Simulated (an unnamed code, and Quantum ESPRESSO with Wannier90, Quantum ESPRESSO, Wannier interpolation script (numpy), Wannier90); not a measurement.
# FePt in the unnamed code and in Quantum ESPRESSO with Wannier90

The same cell of FePt goes through two programs. Which numbers are robust?

Program: unnamed code, and Quantum ESPRESSO with Wannier90. Level of theory: PBE, plane waves, spinors with spin–orbit coupling; Wannier interpolation. Results are calculated unless marked as measured.

**What experiment says.** Anomalous Hall conductivity: 1267 S/cm in size; the part that does not scale with the conductivity (intrinsic and side jump) in epitaxial L1₀ films, from K. M. Seemann et al., arXiv:0811.1258 (2008).

Most raw output is cut from this account.

## (1) Starting point

Symmetry: P4/mmm, No. 123, tetragonal system. The conventional cell has a = 2.724 Å, b = 2.724 Å, c = 3.720 Å, α = 90.00°, β = 90.00°, γ = 90.00°. Nearest to Fe lie 8 Pt at 2.68 Å and 4 Fe at 2.72 Å. Nearest to Pt lie 8 Fe at 2.68 Å and 4 Pt at 2.72 Å. Farther neighbours are not listed.

The cell is taken from the Crystallography Open Database. 

## (2) Self-consistent run, the unnamed code

Anomalous and spin Hall currents need spin–orbit coupling here, so the states are spinors from the start. The run fixes the density and the energy scale for the windows of the Wannier step. With the coupling on, the direction of the moments lowers the symmetry and decides which components may be finite. A path through the zone is solved too, as a test for the model.

Starting order: parallel moments, majority spin along (0.00, 0.00, 1.00).

input.yaml reads:

```yaml
crystal:
  lattice:
    - [2.7235, 0.0, 0.0]
    - [0.0, 2.7235, 0.0]
    - [0.0, 0.0, 3.72]
  atoms:
    - { symbol: Fe, position: [0.0, 0.0, 0.0], spin: 2.8, spin_axis: [0.0, 0.0, 1.0] }
    - { symbol: Pt, position: [0.5, 0.5, 0.5] }
kpoints:
  mp_grid: { grid: [8, 8, 6] }
  band_path:
    path:
      - [0.0, 0.0, 0.0]
      - [0.0, 0.5, 0.0]
      - [0.5, 0.5, 0.0]
      - [0.0, 0.0, 0.0]
      - [0.0, 0.0, 0.5]
      - [0.0, 0.5, 0.5]
    npoints: 15
scf:
  occupations: { method: fermi_dirac, width: 0.05 }
  n_extra_bands: 20
  max_iter: 120
hamiltonian:
  xc: pbe
  pseudopotentials: { kind: nc_fr }
magnetization:
  noncollinear: true
  spin_orbit: true
basis:
  ecutwfc: 980.0
output:
  write_bands: true
  eigenvalues: true
checkpoint:
  write: ck
```

Launch:

```console
> dft run input.yaml --threads 16 --pin off --max-ram 30720MiB --backend cpu --events-out ev --progress --plain --runs-dir out
```

Run time: 6 s. Hardware: 16 threads of Intel Xeon 6975P-C (Granite Rapids), shared host; peak memory 1.5 GiB; 83 s of CPU time.

This step gave:

```
Fermi energy  : 20.69 eV
magnetization : 3.359 μB
```

The run ends ferromagnetic, in the typed pattern.

The cutoff lies under the one recommended for these potentials, to save time; total energies need not be converged at it.

## (3) Wannier functions

Hall sums need up to millions of k-points, far too many to solve directly. Wannier functions carry the Hamiltonian from a coarse mesh to any point. States in the frozen window are kept exactly on the mesh, and the wide outer window gives the s and p orbitals states to project on.

Trial orbitals: Fe 4s, Fe 4p, Fe 3d, Pt 6s, Pt 6p and Pt 5d (36 spinor functions). The windows are counted from the Fermi energy of the run before: outer to 43.2 eV above it, frozen to 3.0 eV.

input.yaml, the sections that differ from step 2:

```yaml
kpoints:
  mp_grid: { grid: [8, 8, 6] }
checkpoint:
  read: ck
  post_process_only: true
output:
  wannier:
    kmesh: [5, 5, 4]
    projections:
      - { species: Fe, l: s, shell: 4 }
      - { species: Fe, l: p, shell: 4 }
      - { species: Fe, l: d, shell: 3 }
      - { species: Pt, l: s, shell: 6 }
      - { species: Pt, l: p, shell: 6 }
      - { species: Pt, l: d, shell: 5 }
    seedname: w
    disentanglement: { window: [10.92, 63.94], frozen_window: [10.92, 23.69] }
# crystal, scf, hamiltonian, magnetization, basis: as in step 2
```

It took 9.7 s on 16 threads; peak memory 2.4 GiB; 1.8 min of CPU time.

The run warns that some states missed the solver's threshold; the test on the path below shows whether that reached the model.

The run wrote the overlaps, projections and energies for the next step.

## (4) Interpolation on dense meshes

Now the model is summed over the zone. Several meshes show the convergence; the finer ones use the symmetry of the state to skip equivalent points.

A script picks the subspace from the projections, lowers the spread by a short descent, and takes spin and orbital operators from the orthonormalised projections. Pairs of states closer than 0.02 eV are damped in the spin and orbital sums (the key broadening serves the optics alone). Meshes are rounded to multiples of the Wannier mesh, and the results are averaged over the point group, which imposes its zeros and equalities. The tops of the windows are set anew from the energies on the Wannier mesh. Vectors are given as (σ_yz, σ_zx, σ_xy). The axis is that of the majority spin, which the programs print as a positive magnetization (up less down electrons); the magnetic moment of electrons points against their spin, so papers that count along it give the other sign.

berry.in reads:

```
seed = w
model = projections
fermi_energy = 20.68937
temperature = 300
threads = 16
electrons = 18
moments = 0.000 -0.000 2.866  0.000 0.000 0.369
meshes = 35 35 28  75 75 60  110 110 88
reduce_mesh = true
outer_window = 10.92 63.54
frozen_window = 10.92 23.69
subspace_iterations = 15
spread_steps = 150
start = atomic
broadening = 0.1
plane = -0.0 -0.5 -0.5  0 1 0  0 0 1
plane_points = 61
node_window = 0.2
node_mesh = 14
tight_binding_limit = true
bands_file = bands.tsv
path = 0 0 0  0 0.5 0  0.5 0.5 0  0 0 0  0 0 0.5  0 0.5 0.5
check_window = 1.5
```

Launch:

```console
> python berry.py berry.in
```

It took 52 s on 16 threads; peak memory 0.46 GiB.

Counting electrons on the dense mesh moves the Fermi energy by +62 meV from the typed one; the mesh and smearing of the self-consistent run and the miss of the model all enter. All sums of the script use the moved value.

The model follows the run's bands within 1.5 eV of the Fermi energy to 19 meV r.m.s. and 166 meV at worst, inside the 50 and 400 meV that were set as limits.

On the meshes from coarse to fine the Hall conductivity along the spin axis at 300 K reads -823, -830 and -827 S/cm. The last step changes it by under 1 %, so at the Fermi energy the sum has settled for this model.

On the meshes from coarse to fine the spin Hall component z:xy at 300 K reads 356, 351 and 349 (hbar/e) S/cm. The last step changes it by under 1 %, so at the Fermi energy the sum has settled for this model.

T = 300 K, mesh [110, 110, 88]. Anomalous Hall conductivity, xy against shift of the Fermi energy, zero at the neutral filling:

shift of the Fermi energy (eV), anomalous Hall conductivity, xy (S/cm) and a bar from the least value:
```
    -1.50      -1253 ########
    -1.40      -1371 ######
    -1.35      -1470 ######
    -1.25      -1427 ######
    -1.20      -1386 ######
    -1.10      -1339 #######
    -1.00      -1646 ####
    -0.95      -1569 #####
    -0.85      -1833 ##
    -0.75      -2059 
    -0.70      -1972 #
    -0.60      -2072 
    -0.55      -1947 #
    -0.45      -1408 ######
    -0.35      -1191 ########
    -0.30      -1159 ########
    -0.20      -1059 #########
    -0.10       -929 ###########
    -0.05       -872 ###########
     0.00       -827 ############
     0.05       -781 ############
     0.10       -742 ############
     0.20       -672 #############
     0.30       -585 ##############
     0.35       -519 ##############
     0.45       -131 ##################
     0.55        259 ######################
     0.60        127 ####################
     0.70        -84 ##################
     0.75        -46 ###################
     0.85       -223 #################
     0.95       -110 ##################
     1.00        250 #####################
     1.10        870 ###########################
     1.20       1165 ##############################
     1.25       1168 ##############################
     1.35       1126 ##############################
     1.40       1066 #############################
     1.50        822 ###########################
```

T = 300 K, mesh [110, 110, 88]. Table of spin Hall conductivity, z:xy by shift of the Fermi energy, zero at the neutral filling:

| shift of the Fermi energy (eV) | spin Hall conductivity, z:xy ((hbar/e) S/cm) |
| --- | --- |
| -1.50 | 472 |
| -1.35 | 1003 |
| -1.20 | 744 |
| -1.05 | 555 |
| -0.95 | 471 |
| -0.80 | 466 |
| -0.65 | 862 |
| -0.50 | 896 |
| -0.35 | 580 |
| -0.20 | 438 |
| -0.05 | 362 |
| 0.00 | 349 |
| 0.05 | 340 |
| 0.20 | 333 |
| 0.35 | 349 |
| 0.50 | 406 |
| 0.65 | 420 |
| 0.80 | 485 |
| 0.95 | 578 |
| 1.05 | 635 |
| 1.20 | 682 |
| 1.35 | 730 |
| 1.50 | 758 |

## (5) Self-consistent run, Quantum ESPRESSO

The second program starts from the same cell and the same pattern of moments (typed as fractions of the valence charge, somewhat larger).

Starting order: parallel moments, majority spin along (0.00, 0.00, 1.00).

scf.in reads:

```
&control
  calculation = 'scf', prefix = 'w', outdir = './tmp', pseudo_dir = './pseudo'
/
&system
  ibrav = 0, nat = 2, ntyp = 2
  ecutwfc = 77
  occupations = 'smearing', smearing = 'fd', degauss = 0.003675
  nbnd = 55
  noncolin = .true., lspinorb = .true.
  starting_magnetization(1) = 0.262, angle1(1) = 0.0000, angle2(1) = 0.0000
/
&electrons
  conv_thr = 1e-09, mixing_beta = 0.4, mixing_mode = 'plain', electron_maxstep = 100
/
CELL_PARAMETERS angstrom
 2.72350000 0.00000000 0.00000000
 0.00000000 2.72350000 0.00000000
 0.00000000 0.00000000 3.72000000
ATOMIC_SPECIES
 Fe 1.0 Fe.upf
 Pt 1.0 Pt.upf
ATOMIC_POSITIONS crystal
 Fe 0.00000000 0.00000000 0.00000000
 Pt 0.50000000 0.50000000 0.50000000
K_POINTS automatic
 8 8 6 0 0 0
```

Launch:

```console
> OMP_NUM_THREADS=1 mpirun -n 16 pw.x -nk 8 -in scf.in > scf.out
```

Read from the output:

- Fermi energy: 20.69 eV
- magnetization: 0, 0, 3.36 μB
- absolute magnetization: 3.54 μB

The run ends ferromagnetic, in the typed pattern.

## (6) Non-self-consistent run

This interface needs every point of a uniform mesh, without symmetry, and many empty states for the outer window.

nscf.in reads:

```
&control
  calculation = 'nscf', prefix = 'w', outdir = './tmp', pseudo_dir = './pseudo', verbosity = 'low'
/
&system
  ibrav = 0, nat = 2, ntyp = 2
  ecutwfc = 77
  occupations = 'smearing', smearing = 'fd', degauss = 0.003675
  nbnd = 90
  noncolin = .true., lspinorb = .true.
  starting_magnetization(1) = 0.262, angle1(1) = 0.0000, angle2(1) = 0.0000
  nosym = .true., noinv = .true.
/
&electrons
  conv_thr = 1e-09, mixing_beta = 0.4, mixing_mode = 'plain', electron_maxstep = 100, diago_full_acc = .true.
/
CELL_PARAMETERS angstrom
 2.72350000 0.00000000 0.00000000
 0.00000000 2.72350000 0.00000000
 0.00000000 0.00000000 3.72000000
ATOMIC_SPECIES
 Fe 1.0 Fe.upf
 Pt 1.0 Pt.upf
ATOMIC_POSITIONS crystal
 Fe 0.00000000 0.00000000 0.00000000
 Pt 0.50000000 0.50000000 0.50000000
K_POINTS crystal
100
 0.0000000000 0.0000000000 0.0000000000 0.01000000
 0.0000000000 0.0000000000 0.2500000000 0.01000000
 0.0000000000 0.0000000000 0.5000000000 0.01000000
 ... (the rest of the uniform mesh)
```

Launch:

```console
> OMP_NUM_THREADS=1 mpirun -n 16 pw.x -nk 8 -in nscf.in > nscf.out
```

## (7) Overlaps, projections and spin matrices

Overlaps between neighbouring points give spreads and the position operator; the spin matrices serve the spin current.

pw2wan.in reads:

```
&inputpp
  outdir = './tmp', prefix = 'w', seedname = 'w'
  write_mmn = .true., write_amn = .true., write_spn = .true., spn_formatted = .true.
/
```

Launch:

```console
> OMP_NUM_THREADS=1 mpirun -n 16 pw2wannier90.x -in pw2wan.in > pw2wannier90.out
```

## (8) Subspace and localisation

Wannier90 first disentangles the subspace, then fixes the gauge.

w.win reads:

```
num_wann = 36
num_bands = 74
exclude_bands = 1-16
dis_win_max = 65.37
dis_froz_max = 23.69
dis_num_iter = 200
dis_conv_tol = 1e-7
dis_mix_ratio = 0.8
num_iter = 200
conv_tol = 1e-6
conv_window = 4
num_print_cycles = 50
guiding_centres = true
spinors = true
spn_formatted = true
write_u_matrices = true
begin projections
f=0.000000,0.000000,0.000000:s;p;d
f=0.500000,0.500000,0.500000:s;p;d
end projections
begin unit_cell_cart
ang
 2.72350000 0.00000000 0.00000000
 0.00000000 2.72350000 0.00000000
 0.00000000 0.00000000 3.72000000
end unit_cell_cart
begin atoms_frac
Fe 0.00000000 0.00000000 0.00000000
Pt 0.50000000 0.50000000 0.50000000
end atoms_frac
mp_grid = 5 5 4
begin kpoints
 0.0000000000 0.0000000000 0.0000000000
 0.0000000000 0.0000000000 0.2500000000
 0.0000000000 0.0000000000 0.5000000000
 ... (the rest of the uniform mesh)
end kpoints
```

Launch:

```console
> OMP_NUM_THREADS=1 mpirun -n 16 wannier90.x w > wannier90.out
```

Read from the output:

```yaml
gauge_invariant_spread: 24.16 Å²
diagonal_spread: 0.007108 Å²
off_diagonal_spread: 6.503 Å²
total_spread: 30.67 Å²
```

Interpolated by postw90 (geninterp) along a path through the zone, the model misses the run's bands near the Fermi energy by 15 meV r.m.s. (131 meV at most).

## (9) Interpolation on dense meshes

The same sums are made on Wannier90's model.

A script takes Wannier90's subspace and gauge as they are, with no iterations of its own, and reads the exact spin matrices. Pairs of states closer than 0.02 eV are damped in the spin and orbital sums (the key broadening serves the optics alone). Meshes are rounded to multiples of the Wannier mesh, and the results are averaged over the point group, which imposes its zeros and equalities. Vectors are given as (σ_yz, σ_zx, σ_xy). The axis is that of the majority spin, which the programs print as a positive magnetization (up less down electrons); the magnetic moment of electrons points against their spin, so papers that count along it give the other sign.

berry.in reads:

```
seed = w
model = wannier90
reduce_mesh = true
fermi_energy = 20.68950
temperature = 300
threads = 16
electrons = 18
moments = 0.000 -0.000 3.030  -0.000 -0.000 0.396
meshes = 35 35 28  75 75 60  110 110 88
outer_window = 10.87 65.37
frozen_window = 10.87 23.69
broadening = 0.1
plane = -0.5 -0.5 -0.0  1 0 0  0 1 0
plane_points = 61
node_window = 0.2
node_mesh = 14
```

Launch:

```console
> python berry.py berry.in
```

The job ended after 43 s (16 threads; peak memory 0.51 GiB; 7.9 min of CPU time).

Counting electrons on the dense mesh moves the Fermi energy by +61 meV from the typed one; the mesh and smearing of the self-consistent run and the miss of the model all enter. All sums of the script use the moved value.

The model follows the run's bands within 1.5 eV of the Fermi energy to 15 meV r.m.s. and 131 meV at worst, inside the 50 and 400 meV that were set as limits.

On the meshes from coarse to fine the Hall conductivity along the spin axis at 300 K reads -839, -841 and -838 S/cm. The last step changes it by under 1 %, so at the Fermi energy the sum has settled for this model.

On the meshes from coarse to fine the spin Hall component z:xy at 300 K reads 342, 335 and 330 (hbar/e) S/cm. The last step changes it by about 1 %, so at the Fermi energy the sum has settled for this model.

## (10) The two chains compared

Potentials: norm-conserving in the unnamed code, norm-conserving in Quantum ESPRESSO (the same PseudoDojo files). Cutoffs 980 and 1047.6 eV, self-consistent meshes 8×8×6 and 8×8×6, smearing 0.05 and 0.05 eV.

| quantity | unnamed code | Quantum ESPRESSO |
| --- | --- | --- |
| Hall conductivity along the spin axis (S/cm) | -827 | -838 |
| spin Hall conductivity ((hbar/e) S/cm) | 349 | 330 |
| miss along the path near the Fermi energy, r.m.s. (eV) | 0.01888 | 0.0146 |

The runs together. The anomalous Hall conductivity by shift of the Fermi energy, zero at the neutral filling:

| shift of the Fermi energy (eV) | unnamed code (S/cm) | Quantum ESPRESSO (S/cm) |
| --- | --- | --- |
| -1.50 | -1253 | -1232 |
| -1.40 | -1371 | -1359 |
| -1.35 | -1470 | -1500 |
| -1.25 | -1427 | -1557 |
| -1.20 | -1386 | -1409 |
| -1.10 | -1339 | -1392 |
| -1.00 | -1646 | -1671 |
| -0.95 | -1569 | -1563 |
| -0.85 | -1833 | -1772 |
| -0.75 | -2059 | -2140 |
| -0.70 | -1972 | -2074 |
| -0.60 | -2072 | -2099 |
| -0.55 | -1947 | -1921 |
| -0.45 | -1408 | -1384 |
| -0.35 | -1191 | -1130 |
| -0.30 | -1159 | -1090 |
| -0.20 | -1059 | -1039 |
| -0.10 | -929 | -931 |
| -0.05 | -872 | -877 |
| 0.00 | -827 | -838 |
| 0.05 | -781 | -804 |
| 0.10 | -742 | -766 |
| 0.20 | -672 | -688 |
| 0.30 | -585 | -580 |
| 0.35 | -519 | -505 |
| 0.45 | -131 | -113 |
| 0.55 | 259 | 263 |
| 0.60 | 127 | 113 |
| 0.70 | -84.3 | -156 |
| 0.75 | -46.3 | -81.5 |
| 0.85 | -223 | -169 |
| 0.95 | -110 | -60.7 |
| 1.00 | 250 | 205 |
| 1.10 | 870 | 786 |
| 1.20 | 1165 | 1115 |
| 1.25 | 1168 | 1148 |
| 1.35 | 1126 | 1103 |
| 1.40 | 1066 | 1044 |
| 1.50 | 822 | 781 |

## (11) By hand

The volume an atom is 13.80 Å³, and its cube root, d = 2.40 Å, serves as a length scale. One conductance quantum over that length gives (e²/h)/d = 3.874×10⁻⁵ S / 2.40×10⁻⁸ cm = 1614 S/cm. The computed -838 S/cm is -0.52 of that. For a sample with a resistivity of 50 μΩ cm (σ = 2×10⁴ S/cm, a value assumed for the example) the Hall angle would be -838/20000 = -4.2 %.

## (12) What came out

| Quantity | Value |
| --- | --- |
| Hall conductivity along the spin axis, the unnamed code | -827 S/cm |
| Hall conductivity along the spin axis, Quantum ESPRESSO | -838 S/cm |
| spin Hall conductivity, the unnamed code | 349 (hbar/e) S/cm |
| spin Hall conductivity, Quantum ESPRESSO | 330 (hbar/e) S/cm |

In words: The Hall conductivities, -827 and -838, differ by 1.3 % of the larger. The spin Hall conductivities, 349 and 330, differ by 5.4 % of the larger. A shift of the Fermi energy by ±0.1 eV moves the largest component of the unnamed-code model between -929 and -742 S/cm. Leaving out the off-diagonal position elements (the tight-binding limit) moves the Hall vector by 1.2 %. Over the scan the two curves (xy) lie furthest apart at a shift of -1.25 eV (-1427 against -1557), which is 6.0 % of the larger curve's peak. Both models are summed by one script on like meshes, so this tests the states and the Wannier functions, not the sum. The spin operators differ too: projected for the unnamed code, exact for Quantum ESPRESSO. postw90, at 0 K, on coarse meshes and at the typed Fermi energy (-61 meV from the one used above), gives a Hall vector of (5, 2, -892) S/cm on 45×45×36 and a spin Hall component z:xy of 295 on 45×45×36; sums at 0 K on such meshes scatter, so these are rough checks. The self-consistent runs give net moments of 3.36 and 3.36 μB a cell. In the results only the spin Hall component with the spin along the moments is given; where spin–orbit splittings are small, it also hangs on the damping of close pairs (0.02 eV here). Only the intrinsic part is computed; wherever there are carriers, scattering adds side-jump and skew parts of either sign. The typed magnetic state was kept.

Computed beside measured (sizes):

| run | computed (S/cm) | measured | ratio |
| --- | --- | --- | --- |
| unnamed code | 827 | 1267 | 0.65 |
| Quantum ESPRESSO | 838 | 1267 | 0.66 |

How well it matches: The last run gives 0.66 of the measured value, the right size but not more. The cited paper computes 818 S/cm itself, close to the value here, so the miss is not peculiar to this run. The measured part still holds the side jump, and samples differ; the intrinsic part is sensitive to where the functional puts states near the Fermi energy.

[Logs and program files are shortened in this print: banners, set-up blocks, solver, clock and traceback lines can be left out without a mark of their own.]

[Logs are printed without paths, hosts, clocks, repeated set-up lines and the standing remarks that a program may print on its own settings, such as how far it seeks lower states.]

[Hosts, paths, dates, database ids (printed as entryN), source tags and the programs' standing remarks are cut or masked in the printed files.]

[Where a cell is said to come from a database of computed structures, the database is the Materials Project.]

[Lattice constants of own cells that a recipe calls measured were typed without a cited source.]

[This study's Quantum ESPRESSO runs used version 7.5.]
